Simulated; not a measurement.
# Cost against accuracy in the optics of Li2SiPbS4, part 2 of 2

How far do the settings move the optical read-outs of Li2SiPbS4?

DFT, r2SCAN, plane-wave PAW, default files, scalar-relativistic, independent-particle optical response without local fields.

So far. Step 5 (Scissors of 1.2 eV): ε∞ goes from 6.71 to 5.69, the least direct gap goes from 2.82 to 4.02 eV, the onset goes from 2.82 to 4.02 eV and the main peak goes from 3.81 to 5.01 eV, at about the same cost.

## 6. Scissors of 1.6 eV (continued)

The Im ε, E ∥ x or y has structure finer than the step of the table below, so its rows give means over 0.5 eV, whole bins alone (the curve runs from 0 to 14 eV). Peaks (eV: height): base run 3.80: 9.85, 4.55: 8.45, 7.25: 7.95; scissors of 1.6 eV 5.40: 9.85, 6.15: 8.45, 8.85: 7.95.

The runs together, line E ∥ x or y. Im ε, E ∥ x or y against photon energy; means over each step:

| photon energy (eV) | base run | scissors of 1.6 eV |
| --- | --- | --- |
| 2.0 | 0 | 0 |
| 2.5 | 0.135 | 0 |
| 3.0 | 3.85 | 0 |
| 3.5 | 7.38 | 0 |
| 4.0 | 8.09 | 0.0145 |
| 4.5 | 7.58 | 2.92 |
| 5.0 | 5.92 | 6.64 |
| 5.5 | 5.59 | 8.57 |
| 6.0 | 4.98 | 7.42 |
| 6.5 | 5.95 | 6.35 |
| 7.0 | 7.31 | 5.54 |
| 7.5 | 7.43 | 5.16 |
| 8.0 | 6.68 | 5.43 |
| 8.5 | 4.78 | 7.16 |
| 9.0 | 4.34 | 7.63 |
| 9.5 | 4.44 | 6.88 |
| 10.0 | 4.37 | 5.14 |
| 10.5 | 3.66 | 4.29 |
| 11.0 | 2.95 | 4.38 |
| 11.5 | 2.33 | 4.51 |
| 12.0 | 1.88 | 3.80 |
| 12.5 | 1.54 | 2.99 |
| 13.0 | 1.12 | 2.54 |
| 13.5 | 1.00 | 1.93 |

ε∞ goes from 6.71 to 5.43, the least direct gap goes from 2.82 to 4.42 eV, the onset goes from 2.82 to 4.42 eV and the main peak goes from 3.81 to 5.41 eV, at about the same cost.

## 7. Scissors of 2 eV

Contents of input.yaml:

```yaml
crystal:
  lattice:
    - [-3.2309, 3.2309, 3.86665]
    - [3.2309, -3.2309, 3.86665]
    - [3.2309, 3.2309, -3.86665]
  atoms:
    - { symbol: Pb, position: [0.5, 0.5, 0.0] }
    - { symbol: S, position: [0.03401, 0.65219, 0.0] }
    - { symbol: S, position: [0.96599, 0.96599, 0.61818] }
    - { symbol: S, position: [0.65219, 0.03401, 0.0] }
    - { symbol: S, position: [0.34781, 0.34781, 0.38182] }
    - { symbol: Si, position: [0.0, 0.0, 0.0] }
    - { symbol: Li, position: [0.25, 0.75, 0.5] }
    - { symbol: Li, position: [0.75, 0.25, 0.5] }
kpoints:
  mp_grid: { grid: [5, 5, 5] }
scf:
  occupations: { method: fixed }
hamiltonian:
  xc: r2scan
  pseudopotentials: { kind: paw }
output:
  optics:
    e_range: [0, 14]
    de: 0.05
    sigma: 0.1
    scissors: 2.0
    nscf_kmesh: { grid: [6, 6, 6] }
    bands: { spectra_wanted_up_to: 14 }
```

Started as:

```
$ dft run input.yaml --threads 4 --pin off --max-ram 8192MiB --backend cpu --events-out ev --progress --plain --runs-dir out
```

Numbers of over 12 decimals in the logs are rounded to 6 here.

Log:

```text
[...]
Crystal: 8 atoms, lattice volume = 161.451 Å³
Basis set: ecut = 500 eV, 4083 PW (Γ), exchange–correlation on 180×180×180 points (64 copies of the dense FFT grid, shifted against one another)
Bands: 32, of which v1, the nominal top of the filled ones, is band 24 counted from 1 (23 counted from 0)
[...]
k-points: 18 of 125 (time reversal used)
[...]
SCF 1 converged in 9 iterations: F = -16602.194172 eV  dr2 = 5.94e-12
[...]
SCF converged after 9 iterations
Free energy (F): -16602.194172 eV
[...]
Fermi energy:    4.809001 eV
[...]
(head of the table of spectra)
# eps_inf(xx yy zz) = 5.182080 5.182080 5.244611
# eps_inf_bands = all
# eps_inf_summed_bands(xx yy zz) = 5.120468 5.120468 5.181526
# eps_inf_completed(xx yy zz) = 5.182080 5.182080 5.244611
# k_sum = mesh_cells
# eps2_relative_error = 0.0006
# eps_inf_relative_error = 0.0041
# f_sum_n_eff(xx yy zz) = 34.432349 34.432349 34.239316 of n_electrons = 48.000000
# f_sum_n_eff_momentum_only(xx yy zz) = 35.408530 35.408530 35.270869
# n_bands = 64
# n_bands_set_by = photon_energy
# valid_up_to_ev = 20.999944
# evaluated_top_ev = 68.600000
# all_electron_strengths = true
# band_completion = completed
# lanczos_steps = 7
# wanted_up_to_ev = 14.000000
# change_inside_cells = 0.0001 (estimated)
```

Elapsed: 90 s, on 4 threads of Intel Xeon at 2.70GHz, shared host; peak memory 1.9 GiB; 5.6 min of CPU time.

This step gave:

```
electronic dielectric constant ε∞, mean over x, y and z (by symmetry where fewer were run) : 5.203
absorption onset, first axis (α over 10⁴ cm⁻¹, or the direct gap if that lies higher)      : 4.821 eV
main peak of Im epsilon, first axis                                                        : 5.810 eV
least direct gap on the mesh                                                               : 4.821 eV
spectra valid up to                                                                        : 21.00 eV
```

The Im ε, E ∥ x or y has structure finer than the step of the table below, so its rows give means over 0.5 eV, whole bins alone (the curve runs from 0 to 14 eV). Peaks (eV: height): base run 3.80: 9.85, 4.55: 8.45, 7.25: 7.95; scissors of 2 eV 5.80: 9.85, 6.55: 8.45, 9.25: 7.95.

The runs together, line E ∥ x or y. Table of Im ε, E ∥ x or y by photon energy; means over each step:

| photon energy (eV) | base run | scissors of 2 eV |
| --- | --- | --- |
| 2.0 | 0 | 0 |
| 2.5 | 0.135 | 0 |
| 3.0 | 3.85 | 0 |
| 3.5 | 7.38 | 0 |
| 4.0 | 8.09 | 0 |
| 4.5 | 7.58 | 0.135 |
| 5.0 | 5.92 | 3.85 |
| 5.5 | 5.59 | 7.38 |
| 6.0 | 4.98 | 8.09 |
| 6.5 | 5.95 | 7.58 |
| 7.0 | 7.31 | 5.92 |
| 7.5 | 7.43 | 5.59 |
| 8.0 | 6.68 | 4.98 |
| 8.5 | 4.78 | 5.95 |
| 9.0 | 4.34 | 7.31 |
| 9.5 | 4.44 | 7.43 |
| 10.0 | 4.37 | 6.68 |
| 10.5 | 3.66 | 4.78 |
| 11.0 | 2.95 | 4.34 |
| 11.5 | 2.33 | 4.44 |
| 12.0 | 1.88 | 4.37 |
| 12.5 | 1.54 | 3.66 |
| 13.0 | 1.12 | 2.95 |
| 13.5 | 1.00 | 2.33 |

ε∞ goes from 6.71 to 5.20, the least direct gap goes from 2.82 to 4.82 eV, the onset goes from 2.82 to 4.82 eV and the main peak goes from 3.81 to 5.81 eV, at about the same cost.

## 8. Cost and result

Times are for 4 threads of Intel Xeon at 2.70GHz, shared host. The series side by side:

| no. | run | absorption onset, first axis (α over 10⁴ cm⁻¹, or the direct gap if that lies higher) (eV) | electronic dielectric constant ε∞, mean over x, y and z (by symmetry where fewer were run) | main peak of Im epsilon, first axis (eV) | time | memory (GiB) |
| --- | --- | --- | --- | --- | --- | --- |
| 1 | spectrum | 2.821 | 6.715 | 3.810 | 1.7 min | 2.0 |
| 2 | scissors of 0.4 eV | 3.221 | 6.319 | 4.210 | 89 s | 2.0 |
| 3 | scissors of 0.8 eV | 3.621 | 5.981 | 4.610 | 97 s | 1.9 |
| 4 | scissors of 1.2 eV | 4.021 | 5.688 | 5.010 | 89 s | 2.0 |
| 5 | scissors of 1.6 eV | 4.421 | 5.431 | 5.410 | 96 s | 1.9 |
| 6 | scissors of 2 eV | 4.821 | 5.203 | 5.810 | 90 s | 1.9 |

## 9. Outcome

```
electronic dielectric constant ε∞, mean over x, y and z (by symmetry where fewer were run) (independent particles)                                  : 6.71
absorption onset, first axis (α over 10⁴ cm⁻¹, or the direct gap if that lies higher)                                                               : 2.82 eV
main peak of Im epsilon, first axis                                                                                                                 : 3.81 eV
photocurrent from vertical transitions in a film 500 nm thick on a perfect mirror (two passes), AM1.5G, no front reflection, all carriers collected : 2.95 mA/cm²
```

In words: ε∞ moves most in “scissors of 2 eV” (-23 %), “scissors of 1.6 eV” (-19 %) and “scissors of 1.2 eV” (-15 %). Lines 0.1 eV wide carry a tail of absorption under the direct gap, past the threshold already at 2.66 eV. Across the runs of step 8 the absorption onset, first axis (α over 10⁴ cm⁻¹, or the direct gap if that lies higher) runs from 2.82 eV (spectrum) to 4.82 eV (scissors of 2 eV). Excitons and phonon-assisted transitions are missing, and so are local fields; r2SCAN gaps are as a rule too small, which pulls the onset down and ε∞ up, while the missing spin-orbit coupling works the other way with such heavy atoms. In the base run ε includes the program's bounded estimate of what the bands above those summed add. Spin-orbit coupling is left out although heavy atoms are present.

[Logs are printed without paths, hosts, clocks, repeated set-up lines and the standing remarks that a program may print on its own settings, such as how far it seeks lower states.]

[Hosts, paths, dates, database ids (printed as entryN), source tags and the programs' standing remarks are cut or masked in the printed files.]
